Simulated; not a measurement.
## SnS (Pnma): the HSE06 gap against the k mesh of the hybrid

Aim: see how gap, energy and time of SnS (Pnma) follow the k mesh of the hybrid.

Calculated with an electronic-structure code; DFT, HSE06, plane waves, PAW.

This is a report of a sequence of runs, with most program output left out.

## (1) Starting point

The structure is orthorhombic, space group Pnma (No. 62). Conventional cell: a = 11.200 Å, b = 3.987 Å, c = 4.334 Å, α = 90.00°, β = 90.00°, γ = 90.00°. Nearest to Sn lie 3 S at 2.63 to 2.67 Å. S has 3 Sn at 2.63 to 2.67 Å nearest. Farther neighbours and most contacts between anions are not listed.

The cell and positions come from the Crystallography Open Database and are kept as given unless a step says otherwise. The default PAW set here is soft_2. Its files were made with PBE.

## (2) k mesh of the hybrid: 1×2×2

The input, input.yaml:

```yaml
crystal:
  lattice:
    - [11.2, 0.0, 0.0]
    - [0.0, 3.987, 0.0]
    - [0.0, 0.0, 4.334]
  atoms:
    - { symbol: Sn, position: [0.1194, 0.25, 0.1198] }
    - { symbol: Sn, position: [0.3806, 0.75, 0.6198] }
    - { symbol: Sn, position: [0.6194, 0.25, 0.3802] }
    - { symbol: Sn, position: [0.8806, 0.75, 0.8802] }
    - { symbol: S, position: [0.8508, 0.25, 0.4793] }
    - { symbol: S, position: [0.6492, 0.75, 0.9793] }
    - { symbol: S, position: [0.3508, 0.25, 0.0207] }
    - { symbol: S, position: [0.1492, 0.75, 0.5207] }
kpoints:
  mp_grid: { grid: [1, 2, 2] }
  band_path:
    path:
      - [0.0, 0.0, 0.0]
      - [0.5, 0.0, 0.0]
      - [0.5, 0.5, 0.0]
      - [0.0, 0.5, 0.0]
      - [0.0, 0.0, 0.5]
      - [0.5, 0.0, 0.5]
      - [0.5, 0.5, 0.5]
      - [0.0, 0.5, 0.5]
      - [0.0, 0.0, 0.45]
      - [0.0, 0.3333333333, 0.0]
      - [0.0, 0.3, 0.0]
    npoints: 1
hamiltonian:
  xc: hse06
scf:
  occupations: { method: fixed }
  n_extra_bands: 6
output:
  eigenvalues: true
```

The run is started by

```
dft run input.yaml --threads 3 --pin off --max-ram 92160MiB --backend cuda --events-out ev --progress --plain --runs-dir out --devices 1 --max-vram 13GiB
```

Elapsed: 18 s, on 1 × NVIDIA H100 80GB HBM3 (shared by 6 runs) with 3 threads of AMD EPYC 7R13 (Zen 3), shared host; peak memory 1.2 GiB; 19 s of CPU time.

Numbers from this step:

| Property | Result |
| --- | --- |
| gap | 1.116 eV |
| valence top at | k = (0.000, 0.000, 0.450) |
| conduction bottom at | k = (0.000, 0.333, 0.000) |
| least direct gap | 1.337 eV |
| exact-exchange fraction | 0.25 |

The gap is indirect, with the least direct gap 0.22 eV higher.

## (3) k mesh of the hybrid: 2×4×2

input.yaml, as its differences from that of step 2:

```diff
@@ -15,3 +15,3 @@
 kpoints:
-  mp_grid: { grid: [1, 2, 2] }
+  mp_grid: { grid: [2, 4, 2] }
   band_path:
```

Run time: 29 s. Hardware: 1 × NVIDIA H100 80GB HBM3 (shared by 6 runs) with 3 threads; peak memory 1.4 GiB.

Numbers from this step:

```yaml
gap: 1.112 eV
valence_top_at: k = (0.000, 0.000, 0.450)
conduction_bottom_at: k = (0.000, 0.333, 0.000)
least_direct_gap: 1.381 eV
```

The gap is 1.112 eV, −0.004 eV from the run before at this level.

## (4) k mesh of the hybrid: 2×4×4

input.yaml, as its differences from that of step 3:

```diff
@@ -15,3 +15,3 @@
 kpoints:
-  mp_grid: { grid: [2, 4, 2] }
+  mp_grid: { grid: [2, 4, 4] }
   band_path:
```

Run time: 40 s. Hardware: 1 × NVIDIA H100 80GB HBM3 (shared by 6 runs) with 3 threads; peak memory 1.5 GiB; 58 s of CPU time.

Numbers from this step:

```
gap                  : 1.125 eV
valence top at       : k = (0.000, 0.000, 0.450)
conduction bottom at : k = (0.000, 0.333, 0.000)
least direct gap     : 1.388 eV
```

The gap is 1.125 eV, +0.013 eV from the run before at this level.

## (5) The series

Differences are against the last row; a negative gap means that bands overlap, and a run with a band path holds that path's time. Times are wall times on 1 × NVIDIA H100 80GB HBM3 (shared by 6 runs) with 3 threads of AMD EPYC 7R13 (Zen 3), shared host, good to a factor of about two.

```tsv
k mesh of the hybrid	gap (eV)	direct gap (eV)	gap error (eV)	energy error (meV/atom)	irreducible k	time
1×2×2	1.116	1.337	−0.009	+120.9	4	18 s
2×4×2	1.112	1.381	−0.013	+2.4	12	29 s
2×4×4	1.125	1.388	+0.000	+0.0	18	40 s
```

## (6) What came out

- 1×2×2: 1.116 eV
- 2×4×2: 1.112 eV
- 2×4×4: 1.125 eV

**Reading.** The gap holds to 0.02 eV from 1×2×2 on, the cheapest setting tried. At 1×2×2 the gap is off by −0.009 eV and the energy by +121 meV/atom. The gap is read over the mesh and added points near the edges, so meshes differ mainly through the density and, for a hybrid, the exchange operator.

[Paths, hosts, dates, memory and timing lines, banners, echoed tables and standing remarks are left out of the program output.]

[Logs are printed without paths, hosts, clocks, repeated set-up lines and the standing remarks that a program may print on its own settings, such as how far it seeks lower states.]

[Runs of the session that timed out or met a known fault of the program may be left out.]

[Cells called generated may have been cut or substituted from an entry of the Crystallography Open Database or the Materials Project.]

[Hosts, paths, dates, database ids (printed as entryN), source tags and the programs' standing remarks are cut or masked in the printed files.]
